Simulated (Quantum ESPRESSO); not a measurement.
# AlN (P6_3mc): potentials for phonons, part 2 of 3

Wanted: the same phonon run on AlN (P6_3mc) at several levels.

Quantum ESPRESSO 7.5; DFT LDA, scalar-relativistic, plane waves, PseudoDojo norm-conserving pseudopotentials.

So far. Step 2 (A probe with smearing): A gap of 4.3 eV opens on this mesh, so the crystal is taken as an insulator; the start stands at -5.9 GPa. Step 4 (Self-consistent run for the response): The cell stands at 0.013 GPa, close enough for phonons.

The database entry behind the starting cell differs from later determinations by our own check (inner coordinate u about 0.002 short), so it need not match the best structure at ambient conditions.

### 5. Linear response at Γ

At q = 0 one unit cell holds all displacements; symmetry groups them into irreducible representations that are solved one by one. The response to a field gives ε∞ and the Born charges, which polar modes need.

Contents of ph.in:

```
phonons
 &inputph
    prefix='x',
    outdir='./tmp',
    fildyn='g.dyn',
    tr2_ph=1.0d-18,
    epsil=.true.,
 /
0.000000000000 0.000000000000 0.000000000000
```

Command:

```console
$ OMP_NUM_THREADS=1 mpirun -n 8 ph.x -nk 8 -in ph.in > ph.out
```

The program printed:

```text
[banners, grids, parts of the stress and lines that vanish by symmetry left out]
[banner, memory and clock lines left out]
Program PHONON v.7.5

     ./tmp/x.save/

     IMPORTANT: XC functional enforced from input :
     Exchange-correlation= PW
                           (   1   4   0   0   0   0   0)
     Any further DFT definition will be discarded
     Please, verify this is what you really want

     G-vector sticks info

     Reading collected, re-writing distributed wavefunctions in ./tmp/

     Number and degeneracy of irreps per q-point
       N         xq(1)         xq(2)         xq(3)   N irreps
       1   0.000000000   0.000000000   0.000000000       8
        1   1   1   1   2   2   2   2

     Calculation of q =    0.0000000   0.0000000   0.0000000

     phonons

     bravais-lattice index     =            4
     lattice parameter (alat)  =       5.8242  a.u.
     unit-cell volume          =     273.8659 (a.u.)^3
     number of atoms/cell      =            4
     number of atomic types    =            2
     kinetic-energy cut-off    =      84.0000  Ry
     charge density cut-off    =     336.0000  Ry
     convergence threshold     =      1.0E-18
     beta                      =       0.7000
     number of iterations used =            4
     Exchange-correlation= PW
                           (   1   4   0   0   0   0   0)

     celldm(1)=    5.82420  celldm(2)=    0.00000  celldm(3)=    1.60066
     celldm(4)=    0.00000  celldm(5)=    0.00000  celldm(6)=    0.00000

     crystal axes: (cart. coord. in units of alat)
               a(1) = (  1.0000  0.0000  0.0000 )
               a(2) = ( -0.5000  0.8660  0.0000 )
               a(3) = (  0.0000  0.0000  1.6007 )

     reciprocal axes: (cart. coord. in units 2 pi/alat)
               b(1) = (  1.0000  0.5774 -0.0000 )
               b(2) = (  0.0000  1.1547  0.0000 )
               b(3) = (  0.0000 -0.0000  0.6247 )

     Atoms inside the unit cell:

     Cartesian axes

     site n.  atom      mass           positions (alat units)
        1  Al     26.9815   tau(    1) = (   -0.00000    0.57735   -0.00156  )
        2  Al     26.9815   tau(    2) = (    0.50000    0.28868    0.79877  )
        3  N      14.0070   tau(    3) = (   -0.00000    0.57735    0.60981  )
        4  N      14.0070   tau(    4) = (    0.50000    0.28868    1.41014  )

     Computing dynamical matrix for
                    q = (   0.0000000   0.0000000   0.0000000 )

     13 Sym.Ops. (with q -> -q+G )

     G cutoff =  288.7036  (  28315 G-vectors)     FFT grid: ( 36, 36, 60)
     number of k points=    36
                       cart. coord. in units 2pi/alat
        k(    1) = (   0.0000000   0.0000000   0.0000000), wk =   0.0061728
        k(    2) = (   0.0000000   0.0000000   0.1561859), wk =   0.0123457
        k(    3) = (   0.0000000   0.0000000  -0.3123717), wk =   0.0061728
        [... further k-points left out ...]

     PseudoPot. # 1 for Al read from file:
     ./pseudo/Al.upf
     Pseudo is Norm-conserving + core correction, Zval =  3.0
     Using radial grid of 1854 points,  6 beta functions with:
                l(1) =   0
                l(2) =   0
                l(3) =   1
                l(4) =   1
                l(5) =   2
                l(6) =   2

     PseudoPot. # 2 for N  read from file:
     ./pseudo/N.upf
     Pseudo is Norm-conserving + core correction, Zval =  5.0
     Using radial grid of 1058 points,  4 beta functions with:
                l(1) =   0
                l(2) =   0
                l(3) =   1
                l(4) =   1

     Mode symmetry, C_6v (6mm)  point group:

     Electric field:
     Dielectric constant
     Born effective charges as d Force / d E

     Atomic displacements:
     There are    8 irreducible representations

     Representation     1      1 modes -  To be done

     Representation     2      1 modes -  To be done

     Representation     3      1 modes -  To be done

     Representation     4      1 modes -  To be done

     Representation     5      2 modes -  To be done

     Representation     6      2 modes -  To be done

     Representation     7      2 modes -  To be done

     Representation     8      2 modes -  To be done

     Alpha used in Ewald sum =   2.8000

     Electric Fields Calculation

      iter #   1   av.it.:   7.3
      thresh= 1.000E-02 alpha_mix =  0.700 |ddv_scf|^2 =  4.197E-08

      iter #   2   av.it.:  12.9
      thresh= 2.049E-05 alpha_mix =  0.700 |ddv_scf|^2 =  5.261E-10

      iter #   3   av.it.:  13.2
      thresh= 2.294E-06 alpha_mix =  0.700 |ddv_scf|^2 =  1.742E-10

      iter #   4   av.it.:  12.3
      thresh= 1.320E-06 alpha_mix =  0.700 |ddv_scf|^2 =  1.966E-11

      iter #   5   av.it.:  12.6
      thresh= 4.434E-07 alpha_mix =  0.700 |ddv_scf|^2 =  9.457E-14

      iter #   6   av.it.:  12.4
      thresh= 3.075E-08 alpha_mix =  0.700 |ddv_scf|^2 =  4.399E-16

      iter #   7   av.it.:  12.7
      thresh= 2.097E-09 alpha_mix =  0.700 |ddv_scf|^2 =  1.001E-17

      iter #   8   av.it.:  12.8
      thresh= 3.163E-10 alpha_mix =  0.700 |ddv_scf|^2 =  3.490E-20

     End of electric fields calculation

          Dielectric constant in cartesian axis

          (       4.347007153       0.000000000       0.000000000 )
          (       0.000000000       4.347007153      -0.000000000 )
          (       0.000000000      -0.000000000       4.562033708 )

          Effective charges (d Force / dE) in cartesian axis without acoustic sum rule applied (asr)

           atom    1  Al    Mean Z*:        2.56237
      Ex  (        2.50837       -0.00000       -0.00000 )
      Ey  (        0.00000        2.50837       -0.00000 )
      Ez  (        0.00000        0.00000        2.67036 )
           atom    2  Al    Mean Z*:        2.56237
      Ex  (        2.50837       -0.00000        0.00000 )
      Ey  (        0.00000        2.50837        0.00000 )
      Ez  (       -0.00000       -0.00000        2.67036 )
           atom    3  N     Mean Z*:       -2.56193
      Ex  (       -2.50837        0.00000        0.00000 )
      Ey  (        0.00000       -2.50837       -0.00000 )
      Ez  (        0.00000       -0.00000       -2.66904 )
           atom    4  N     Mean Z*:       -2.56193
      Ex  (       -2.50837       -0.00000        0.00000 )
      Ey  (        0.00000       -2.50837        0.00000 )
      Ez  (       -0.00000       -0.00000       -2.66904 )

          Effective charges Sum: Mean:        0.00088
              0.00001        0.00000       -0.00000
              0.00000        0.00001       -0.00000
              0.00000        0.00000        0.00264

          Effective charges (d Force / dE) in cartesian axis with asr applied:
           atom    1  Al    Mean Z*:        2.56215
      E*x (        2.50837       -0.00000       -0.00000 )
      E*y (       -0.00000        2.50837       -0.00000 )
      E*z (        0.00000        0.00000        2.66970 )
           atom    2  Al    Mean Z*:        2.56215
      E*x (        2.50837       -0.00000       -0.00000 )
      E*y (        0.00000        2.50837        0.00000 )
      E*z (       -0.00000       -0.00000        2.66970 )
           atom    3  N     Mean Z*:       -2.56215
      E*x (       -2.50837        0.00000       -0.00000 )
      E*y (       -0.00000       -2.50837       -0.00000 )
      E*z (        0.00000        0.00000       -2.66970 )
           atom    4  N     Mean Z*:       -2.56215
      E*x (       -2.50837       -0.00000        0.00000 )
      E*y (       -0.00000       -2.50837        0.00000 )
      E*z (       -0.00000       -0.00000       -2.66970 )

     Representation #   1 mode #   1

     Self-consistent Calculation

      iter #   1   av.it.:   7.2
      thresh= 1.000E-02 alpha_mix =  0.700 |ddv_scf|^2 =  1.475E-06

      iter #   2   av.it.:  11.4
      thresh= 1.215E-04 alpha_mix =  0.700 |ddv_scf|^2 =  1.289E-08

      iter #   3   av.it.:  11.7
      thresh= 1.135E-05 alpha_mix =  0.700 |ddv_scf|^2 =  2.701E-10

      iter #   4   av.it.:  12.1
      thresh= 1.643E-06 alpha_mix =  0.700 |ddv_scf|^2 =  6.936E-11

      iter #   5   av.it.:  11.4
      thresh= 8.329E-07 alpha_mix =  0.700 |ddv_scf|^2 =  8.165E-13

      iter #   6   av.it.:  11.6
      thresh= 9.036E-08 alpha_mix =  0.700 |ddv_scf|^2 =  1.825E-15

[...]
End of self-consistent calculation

     Convergence has been achieved

     Representation #   2 mode #   2

     Self-consistent Calculation

[...]
End of self-consistent calculation

     Convergence has been achieved

     Representation #   3 mode #   3

     Self-consistent Calculation

[...]
End of self-consistent calculation

     Convergence has been achieved

     Representation #   4 mode #   4

     Self-consistent Calculation

[...]
End of self-consistent calculation

     Convergence has been achieved

     Representation #   5 modes #   5   6

     Self-consistent Calculation

[...]
End of self-consistent calculation

     Convergence has been achieved

     Representation #   6 modes #   7   8

     Self-consistent Calculation

[...]
End of self-consistent calculation

     Convergence has been achieved

     Representation #   7 modes #   9  10

     Self-consistent Calculation

[...]
End of self-consistent calculation

     Convergence has been achieved

     Representation #   8 modes #  11  12

     Self-consistent Calculation

      iter #   1   av.it.:   7.4
      thresh= 1.000E-02 alpha_mix =  0.700 |ddv_scf|^2 =  4.803E-07

      iter #   2   av.it.:  12.6
      thresh= 6.930E-05 alpha_mix =  0.700 |ddv_scf|^2 =  6.865E-09

      iter #   3   av.it.:  12.6
      thresh= 8.286E-06 alpha_mix =  0.700 |ddv_scf|^2 =  5.473E-11

      iter #   4   av.it.:  12.5
      thresh= 7.398E-07 alpha_mix =  0.700 |ddv_scf|^2 =  4.838E-13

      iter #   5   av.it.:  12.3
      thresh= 6.955E-08 alpha_mix =  0.700 |ddv_scf|^2 =  2.724E-15

      iter #   6   av.it.:  12.5
      thresh= 5.219E-09 alpha_mix =  0.700 |ddv_scf|^2 =  1.408E-17

      iter #   7   av.it.:  12.5
      thresh= 3.752E-10 alpha_mix =  0.700 |ddv_scf|^2 =  4.050E-19

     End of self-consistent calculation

     Convergence has been achieved

     Number of q in the star =    1
     List of q in the star:
          1   0.000000000   0.000000000   0.000000000

          Dielectric constant in cartesian axis

          (       4.347007153       0.000000000       0.000000000 )
          (       0.000000000       4.347007153      -0.000000000 )
          (       0.000000000      -0.000000000       4.562033708 )

          Effective charges (d Force / dE) in cartesian axis without acoustic sum rule applied (asr)

           atom    1  Al    Mean Z*:        2.56237
      Ex  (        2.50837       -0.00000       -0.00000 )
      Ey  (        0.00000        2.50837       -0.00000 )
      Ez  (        0.00000        0.00000        2.67036 )
           atom    2  Al    Mean Z*:        2.56237
      Ex  (        2.50837       -0.00000        0.00000 )
      Ey  (        0.00000        2.50837        0.00000 )
      Ez  (       -0.00000       -0.00000        2.67036 )
           atom    3  N     Mean Z*:       -2.56193
      Ex  (       -2.50837        0.00000        0.00000 )
      Ey  (        0.00000       -2.50837       -0.00000 )
      Ez  (        0.00000       -0.00000       -2.66904 )
           atom    4  N     Mean Z*:       -2.56193
      Ex  (       -2.50837       -0.00000        0.00000 )
      Ey  (        0.00000       -2.50837        0.00000 )
      Ez  (       -0.00000       -0.00000       -2.66904 )

          Effective charges Sum: Mean:        0.00088
              0.00001        0.00000       -0.00000
              0.00000        0.00001       -0.00000
              0.00000        0.00000        0.00264

          Effective charges (d Force / dE) in cartesian axis with asr applied:
           atom    1  Al    Mean Z*:        2.56215
      E*x (        2.50837       -0.00000       -0.00000 )
      E*y (       -0.00000        2.50837       -0.00000 )
      E*z (        0.00000        0.00000        2.66970 )
           atom    2  Al    Mean Z*:        2.56215
      E*x (        2.50837       -0.00000       -0.00000 )
      E*y (        0.00000        2.50837        0.00000 )
      E*z (       -0.00000       -0.00000        2.66970 )
           atom    3  N     Mean Z*:       -2.56215
      E*x (       -2.50837        0.00000       -0.00000 )
      E*y (       -0.00000       -2.50837       -0.00000 )
      E*z (        0.00000        0.00000       -2.66970 )
           atom    4  N     Mean Z*:       -2.56215
      E*x (       -2.50837       -0.00000        0.00000 )
      E*y (       -0.00000       -2.50837        0.00000 )
      E*z (       -0.00000       -0.00000       -2.66970 )

     Diagonalizing the dynamical matrix

     q = (    0.000000000   0.000000000   0.000000000 )

 **************************************************************************
     freq (    1) =       0.032229 [THz] =       1.075056 [cm-1]
     freq (    2) =       0.033124 [THz] =       1.104912 [cm-1]
     freq (    3) =       0.033124 [THz] =       1.104912 [cm-1]
     freq (    4) =       7.242381 [THz] =     241.579821 [cm-1]
     freq (    5) =       7.242381 [THz] =     241.579821 [cm-1]
     freq (    6) =      16.634428 [THz] =     554.864786 [cm-1]
     freq (    7) =      18.748492 [THz] =     625.382376 [cm-1]
     freq (    8) =      20.171878 [THz] =     672.861440 [cm-1]
     freq (    9) =      20.171878 [THz] =     672.861440 [cm-1]
     freq (   10) =      20.491899 [THz] =     683.536159 [cm-1]
     freq (   11) =      20.491899 [THz] =     683.536159 [cm-1]
     freq (   12) =      22.061599 [THz] =     735.895740 [cm-1]
 **************************************************************************

     Mode symmetry, C_6v (6mm)  point group:

     freq (   1-   1) =          1.1  [cm-1]   --> A_1             I+R
     freq (   2-   3) =          1.1  [cm-1]   --> E_1             I+R
     freq (   4-   5) =        241.6  [cm-1]   --> E_2             R
     freq (   6-   6) =        554.9  [cm-1]   --> B_1
     freq (   7-   7) =        625.4  [cm-1]   --> A_1             I+R
     freq (   8-   9) =        672.9  [cm-1]   --> E_2             R
     freq (  10-  11) =        683.5  [cm-1]   --> E_1             I+R
     freq (  12-  12) =        735.9  [cm-1]   --> B_1
```

The job ended after 1.9 min (8 MPI ranks of Arm Neoverse V1, shared host; 15 min of CPU time).

This step gave:

```
miss of the charge sum rule                                       : 0.002640 e
largest acoustic frequency at the zone centre before the sum rule : 1.1 cm⁻¹
highest optical zone-centre mode (no LO-TO term)                  : 735.9 cm⁻¹
lowest optical zone-centre mode                                   : 241.6 cm⁻¹
mean high-frequency dielectric constant                           : 4.419
largest Born charge in size (third of the trace)                  : 2.562 e
```

Born charge (rows field, columns displacement), before the sum rule (e), principal values of the symmetric part by kind of site:

```csv
atom,atoms with these values,low,middle,high,mean
Al1,2,2.51,2.51,2.67,2.56
N3,2,-2.67,-2.51,-2.51,-2.56
```

In full for Al1:

```
2.51 0.00 0.00
0.00 2.51 0.00
0.00 0.00 2.67
```

High-frequency dielectric tensor:

```
4.35 0.00 0.00
0.00 4.35 0.00
0.00 0.00 4.56
```

The acoustic modes at Γ come out as far as 1.1 cm⁻¹ from zero, where they should vanish, a small numerical error; the Born charges miss their sum rule by 0.0026 e, which is good.

### 6. Zone-centre analysis

A rigid shift of the crystal must cost nothing, but grids and finite bases break this; the acoustic sum rule is imposed before the matrix is diagonalised again. With Born charges the intensities follow, and the static dielectric tensor.

Contents of dynmat.in:

```
 &input
    fildyn='g.dyn',
    asr='crystal',
    fileig='dynmat.eig',
    lperm=.true.,
 /
```

Command:

```console
$ dynmat.x -in dynmat.in > dynmat.out
```

The program printed:

```text
[banner, memory and clock lines left out]
Program DYNMAT v.7.5

     Reading Dynamical Matrix from file g.dyn
     ...Force constants read
     ...epsilon and Z* read
     Acoustic Sum Rule: || Z*(ASR) - Z*(orig)|| =    1.318674E-03
     Acoustic Sum Rule: ||dyn(ASR) - dyn(orig)||=    6.059623E-06
     A direction for q was not specified:TO-LO splitting will be absent

     Polarizability (A^3 units)
     multiply by 0.467386 for Clausius-Mossotti correction
        10.809067    0.000000    0.000000
         0.000000   10.809067   -0.000000
         0.000000   -0.000000   11.503489

     IR activities are in (D/A)^2/amu units

# mode   [cm-1]    [THz]      IR
    1     -0.00   -0.0000    0.0000
    2      0.00    0.0000    0.0000
    3      0.00    0.0000    0.0000
    4    241.58    7.2424    0.0000
    5    241.58    7.2424    0.0000
    6    554.86   16.6344    0.0000
    7    625.38   18.7485   35.6676
    8    672.86   20.1719    0.0000
    9    672.86   20.1719    0.0000
   10    683.54   20.4919   31.4871
   11    683.54   20.4919   31.4871
   12    735.90   22.0616    0.0000

Electronic dielectric permittivity tensor (relative, adimensional)
         4.347007    0.000000    0.000000
         0.000000    4.347007   -0.000000
         0.000000   -0.000000    4.562034

 ... with zone-center polar mode contributions
         7.888791   -0.000000   -0.000000
         0.000000    7.888791    0.000000
        -0.000000    0.000000    9.354909

[end of the log left out, with the tail of the file of modes that dynmat.x writes under the same name]
```

Wall time 0.45 s (1 thread).

This step gave:

| Quantity | Value |
| --- | --- |
| mean static dielectric constant | 8.377 |

Unit eigenvectors of the mass-weighted matrix after the sum rule; no LO-TO term. The modes at Γ (shares of kinetic energy by element, %):

```
mode  frequency (cm⁻¹)  symmetry  Al %  N %
   1               0.0  acoustic    66   34
   2               0.0  acoustic    66   34
   3               0.0  acoustic    66   34
   4             241.6        E2    71   29
   5             241.6        E2    71   29
   6             554.9        B1   100    0
   7             625.4        A1    34   66
   8             672.9        E2    29   71
   9             672.9        E2    29   71
  10             683.5        E1    34   66
  11             683.5        E1    34   66
  12             735.9        B1     0  100
```

Displacements in mode 4 (241.6 cm⁻¹), the largest set to 1:
```
Al1  0.17  1.00  0.00
Al2 -0.17 -1.00  0.00
N3  -0.15 -0.89  0.00
N4   0.15  0.89  0.00
```

Displacements in mode 12 (735.9 cm⁻¹), the largest set to 1:
```
Al1  0.00  0.00  0.00
Al2  0.00  0.00  0.00
N3   0.00  0.00  1.00
N4   0.00  0.00 -1.00
```

Degenerate modes summed, no LO-TO term. Infrared lines, with heights relative to the strongest:

```
position (cm⁻¹)  lines merged  label  IR intensity, relative
            242             2     E2                     0.0
            555             1     B1                     0.0
            625             1     A1                      57
            673             2     E2                     0.0
            684             2     E1                     100
            736             1     B1                     0.0
```

Static dielectric tensor (ions relaxed, fixed cell):

```
7.89 0.00 0.00
0.00 7.89 0.00
0.00 0.00 9.35
```

The rule moves no optical mode by more than 0.1 cm⁻¹.

### 7. Modes along a direction of q (1 0 0)

A longitudinal polar mode sets up a macroscopic field that stiffens it; the term hangs on the direction from which q goes to zero.

Contents of dynmat.in:

```
 &input
    fildyn='g.dyn',
    asr='crystal',
    fileig='dynmat.eig',
    q(1)=1.0,
    q(2)=0.0,
    q(3)=0.0,
 /
```

Command:

```console
$ dynmat.x -in dynmat.in > dynmat.out
```

The program printed:

```text
[banner, memory and clock lines left out]
Program DYNMAT v.7.5

     Reading Dynamical Matrix from file g.dyn
     ...Force constants read
     ...epsilon and Z* read
     Acoustic Sum Rule: || Z*(ASR) - Z*(orig)|| =    1.318674E-03
     Acoustic Sum Rule: ||dyn(ASR) - dyn(orig)||=    6.059623E-06

     Polarizability (A^3 units)
     multiply by 0.467386 for Clausius-Mossotti correction
        10.809067    0.000000    0.000000
         0.000000   10.809067   -0.000000
         0.000000   -0.000000   11.503489

     IR activities are in (D/A)^2/amu units

# mode   [cm-1]    [THz]      IR
    1     -0.00   -0.0000    0.0000
    2      0.00    0.0000    0.0000
    3      0.00    0.0000    0.0000
    4    241.58    7.2424    0.0000
    5    241.58    7.2424    0.0000
    6    554.86   16.6344    0.0000
    7    625.38   18.7485   35.6676
    8    672.86   20.1719    0.0000
    9    672.86   20.1719    0.0000
   10    683.54   20.4919   31.4871
   11    735.90   22.0616    0.0000
   12    920.81   27.6053   31.4871

[end of the log left out, with the tail of the file of modes that dynmat.x writes under the same name]
```

Elapsed: 0.45 s, on 1 thread.

This step gave:

```
highest mode moved by the LO-TO term : 920.8 cm⁻¹
```

Zone-centre frequencies as printed; negative means imaginary. Modes:

| mode | frequency (cm⁻¹) |
| --- | --- |
| 1 | 0 |
| 2 | 0 |
| 3 | 0 |
| 4 | 241.6 |
| 5 | 241.6 |
| 6 | 554.9 |
| 7 | 625.4 |
| 8 | 672.9 |
| 9 | 672.9 |
| 10 | 683.5 |
| 11 | 735.9 |
| 12 | 920.8 |

The field moves one mode, from 684 to 921 cm⁻¹; the others stay.

(Continued in part 3 of 3.)

[Host names and launcher messages were left out of these logs when they were recorded.]

[Logs are printed without paths, hosts, clocks, repeated set-up lines and the standing remarks that a program may print on its own settings, such as how far it seeks lower states.]

[Hosts, paths, dates, database ids (printed as entryN), source tags and the programs' standing remarks are cut or masked in the printed files.]
